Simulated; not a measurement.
## Collinear magnetic orders of GdSn3

Wanted: the moments of GdSn3 and the energy of each order that was tried.

Program: an electronic-structure code. Level of theory: LDA with U = 4.8 eV on Gd f; plane-wave spin-polarised DFT, collinear, default PAW files, self-consistent single point. Results are calculated unless marked as measured.

Report form: the programs' logs are mostly left out.

In doubt: couplings from runs with rigid moments are approximate, which bears on exchange couplings and what follows from them.

### Step 1. Starting point

It takes space group Pm-3m (No. 221, cubic). The conventional cell has a = 4.670 Å, b = 4.670 Å, c = 4.670 Å, α = 90.00°, β = 90.00°, γ = 90.00°. Nearest to Gd lie 12 Sn at 3.30 Å. Nearest to Sn lie 4 Gd at 3.30 Å and 8 Sn at 3.30 Å. Farther neighbours are not listed.

### Step 2. Start 1: ferro +

The first start has every moment pointing the same way.

Contents of input.yaml:

```yaml
crystal:
  lattice:
    - [4.67, 0.0, 0.0]
    - [0.0, 4.67, 0.0]
    - [0.0, 0.0, 4.67]
  atoms:
    - { symbol: Gd, position: [0.0, 0.0, 0.0], spin: 7.0 }
    - { symbol: Sn, position: [0.0, 0.5, 0.5] }
    - { symbol: Sn, position: [0.5, 0.0, 0.5] }
    - { symbol: Sn, position: [0.5, 0.5, 0.0] }
magnetization:
  spin_polarized: true
kpoints:
  mp_grid: { grid: [8, 8, 8] }
hamiltonian:
  xc: lda
  hubbard: { sites: [{ species: Gd, l: f, u_eff: 4.8 }] }
scf:
  occupations: { method: fermi_dirac, width: 0.1 }
  lower_state_search: "off"
checkpoint:
  write: ground.run
  compress: false
  write_wavefunctions: false
  write_every: 100000
```

Run with:

```
dft run input.yaml --threads 2 --pin off --max-ram 5120MiB --backend cpu --events-out ev --progress --plain --runs-dir out
```

Run time: 9.2 s. Hardware: 2 threads of Arm Neoverse V2, shared host; peak memory 0.55 GiB; 18 s of CPU time.

Site moment by atom:

```
atom  site moment (μB)
 Gd1              7.09
 Sn2             -0.01
 Sn3             -0.01
 Sn4             -0.01
```

The run ends ferromagnetic, with moments up to 7.09 μB.

### Step 3. Run 2 (antiferro q=(1/2,1/2,1/2) +−)

Wavevectors q are in fractions of the reciprocal vectors of the first cell as typed.

Opposed moments come next; the k mesh has the same density, so that energies compare.

The cell is doubled to 8 atoms to hold this order.

input.yaml, the sections that differ from step 2:

```yaml
crystal:
  lattice:
    - [9.34, 0.0, 0.0]
    - [4.67, 4.67, 0.0]
    - [4.67, 0.0, 4.67]
  atoms:
    - { symbol: Gd, position: [0.0, 0.0, 0.0], spin: 7.0 }
    - { symbol: Gd, position: [0.5, 0.0, 0.0], spin: -7.0 }
    - { symbol: Sn, position: [0.5, 0.5, 0.5] }
    - { symbol: Sn, position: [0.0, 0.5, 0.5] }
    - { symbol: Sn, position: [0.0, 0.0, 0.5] }
    - { symbol: Sn, position: [0.5, 0.0, 0.5] }
    - { symbol: Sn, position: [0.0, 0.5, 0.0] }
    - { symbol: Sn, position: [0.5, 0.5, 0.0] }
kpoints:
  mp_grid: { grid: [4, 8, 8] }
output:
  write_density: true
  write_potential: true
  elf: true
  volumetric_format: npy
# magnetization, hamiltonian, scf, checkpoint: as in step 2
```

Elapsed: 16 s, on 2 threads; peak memory 0.91 GiB; 31 s of CPU time.

Site moment by atom:

```
atom  site moment (μB)
 Gd1              7.11
 Gd2             -7.11
 Sn3              0.00
 Sn4              0.00
 Sn5              0.00
 Sn6              0.00
 Sn7              0.00
 Sn8              0.00
```

The run ends antiferromagnetic, with moments up to 7.11 μB, 1.32 meV an atom below the first run in free energy.

### Step 4. Start 3: antiferro q=(0,0,1/2) +−

The density is converged from the given moments; the state reached depends on that start.

The cell is doubled to 8 atoms to hold this order.

This run holds the same structure in another cell (a 9.340 → 4.670 Å, b 6.604 → 4.670 Å, c 6.604 → 9.340 Å, α 60.0 → 90.0°, β 45.0 → 90.0°, γ 45.0 → 90.0°).

input.yaml, the sections that differ from step 3:

```yaml
crystal:
  lattice:
    - [4.67, 0.0, 0.0]
    - [0.0, 4.67, 0.0]
    - [0.0, 0.0, 9.34]
  atoms:
    - { symbol: Gd, position: [0.0, 0.0, 0.0], spin: 7.0 }
    - { symbol: Gd, position: [0.0, 0.0, 0.5], spin: -7.0 }
    - { symbol: Sn, position: [0.0, 0.5, 0.25] }
    - { symbol: Sn, position: [0.0, 0.5, 0.75] }
    - { symbol: Sn, position: [0.5, 0.0, 0.25] }
    - { symbol: Sn, position: [0.5, 0.0, 0.75] }
    - { symbol: Sn, position: [0.5, 0.5, 0.0] }
    - { symbol: Sn, position: [0.5, 0.5, 0.5] }
kpoints:
  mp_grid: { grid: [8, 8, 4] }
# magnetization, hamiltonian, scf, checkpoint: as in step 3
# output: removed
```

Wall time 27 s (2 threads); peak memory 1.4 GiB.

Site moment by atom:

```
atom  site moment (μB)
 Gd1              7.13
 Gd2             -7.13
 Sn3              0.00
 Sn4              0.00
 Sn5              0.00
 Sn6              0.00
 Sn7             -0.01
 Sn8              0.01
```

The run ends antiferromagnetic, with moments up to 7.13 μB, 3.01 meV an atom below the first run in free energy.

### Step 5. Run 4 (antiferro q=(0,1/2,1/2) +−)

The cell is doubled to 8 atoms to hold this order.

This run holds the same structure in another cell (b 4.670 → 9.340 Å, c 9.340 → 6.604 Å, α 90.0 → 45.0°).

input.yaml, the sections that differ from step 4:

```yaml
crystal:
  lattice:
    - [4.67, 0.0, 0.0]
    - [0.0, 9.34, 0.0]
    - [0.0, 4.67, 4.67]
  atoms:
    - { symbol: Gd, position: [0.0, 0.0, 0.0], spin: 7.0 }
    - { symbol: Gd, position: [0.0, 0.5, 0.0], spin: -7.0 }
    - { symbol: Sn, position: [0.0, 0.0, 0.5] }
    - { symbol: Sn, position: [0.0, 0.5, 0.5] }
    - { symbol: Sn, position: [0.5, 0.75, 0.5] }
    - { symbol: Sn, position: [0.5, 0.25, 0.5] }
    - { symbol: Sn, position: [0.5, 0.25, 0.0] }
    - { symbol: Sn, position: [0.5, 0.75, 0.0] }
kpoints:
  mp_grid: { grid: [8, 4, 8] }
# magnetization, hamiltonian, scf, checkpoint: as in step 4
```

Wall time 33 s (2 threads); peak memory 1.4 GiB; 66 s of CPU time.

The run ends antiferromagnetic, with moments up to 7.12 μB, 2.05 meV an atom below the first run in free energy.

### Step 6. The states side by side

Lowest of the starts tried; no proof of the ground state. Ranking, by row:

```
                 typed order        final state  order kept  energy over the lowest (meV an atom)  energy (meV a magnetic atom)  largest moment (μB)  net moment (μB a cell)  atoms
    antiferro q=(0,0,1/2) +-  antiferromagnetic         yes                                     0                             0                 7.13                       0      8
  antiferro q=(0,1/2,1/2) +-  antiferromagnetic         yes                                 0.959                         3.837                7.118                       0      8
antiferro q=(1/2,1/2,1/2) +-  antiferromagnetic         yes                                 1.691                         6.763                7.111                       0      8
                     ferro +      ferromagnetic         yes                                 3.014                         12.06                7.089                   7.107      4
```

### Step 7. Check by the couplings

Couplings from a run on the lowest state (rigid moments), the nearest shells, then any above a tenth of the largest J:

```
 pair  distance (Å)  mean J (meV)  range within the shell (meV)
Gd–Gd          4.67       -0.0264                         0.030
Gd–Gd          6.60        -0.565                         0.022
Gd–Gd          8.09        -0.304                             0
Gd–Gd          9.34       -0.0320                        0.0075
```

With E = −Σ J e·e over ordered pairs, summed pair by pair out to 10.44 Å, the orders cost (meV a magnetic atom):

```
                 typed order  self-consistent  from the couplings
    antiferro q=(0,0,1/2) +-              0.0                 0.0
  antiferro q=(0,1/2,1/2) +-              3.8                 4.6
antiferro q=(1/2,1/2,1/2) +-              6.8                 8.2
                     ferro +             12.1                14.6
```

### Step 8. Results

```yaml
lowest_state_found: antiferromagnetic (typed antiferro q=(0,0,1/2) +−)
largest_site_moment_in_that_state: 7.13 μB
net_moment_a_cell_in_that_state: 0 μB
next_state: antiferromagnetic, 3.84 meV a magnetic atom higher
```

In words: Of the runs that finished, the antiferromagnetic state from the start «antiferro q=(0,0,1/2) +−» lies lowest, with moments up to 7.13 μB, 3.8 meV a magnetic atom below the next, another antiferromagnetic state. The moments on Gd change by no more than 1 % between the orders, so they keep their size. A coupling run on the lowest state with moments reads a negative rotation (-2.2 meV a cell at q = (0.00, 0.20, 0.00) of its cell, a point of a coarse mesh), so another order, collinear or not, may lie lower; for orders in the ranking the self-consistent energies outweigh this reading. The couplings rank the orders as the self-consistent runs do; the largest miss is 2.57 meV, on an order at 12.1 meV. These are free energies at a smearing of 0.1 eV; extrapolated to zero width the step to the next state is 4.41 meV a magnetic atom.

To bear in mind: Only free energies at a smearing of 0.1 eV are compared; with states at the Fermi level the differences shift at zero width. Only 4 distinct end states were reached, which is no proof of the ground state: further patterns and wavevectors are not in the ranking. The cell is a database entry; whether it is the phase that this substance takes at low temperature was not checked, so the results belong to this structure alone. The program's own search for lower states was off in the run that this rests on. The 4f shell is half filled, so it carries no orbital moment to first order.

[Logs and program files are shortened in this print: banners, set-up blocks, solver, clock and traceback lines can be left out without a mark of their own.]

[Logs are printed without paths, hosts, clocks, repeated set-up lines and the standing remarks that a program may print on its own settings, such as how far it seeks lower states.]

[Hosts, paths, dates, database ids (printed as entryN), source tags and the programs' standing remarks are cut or masked in the printed files.]

[Where a cell is said to come from a database of computed structures, the database is the Materials Project.]
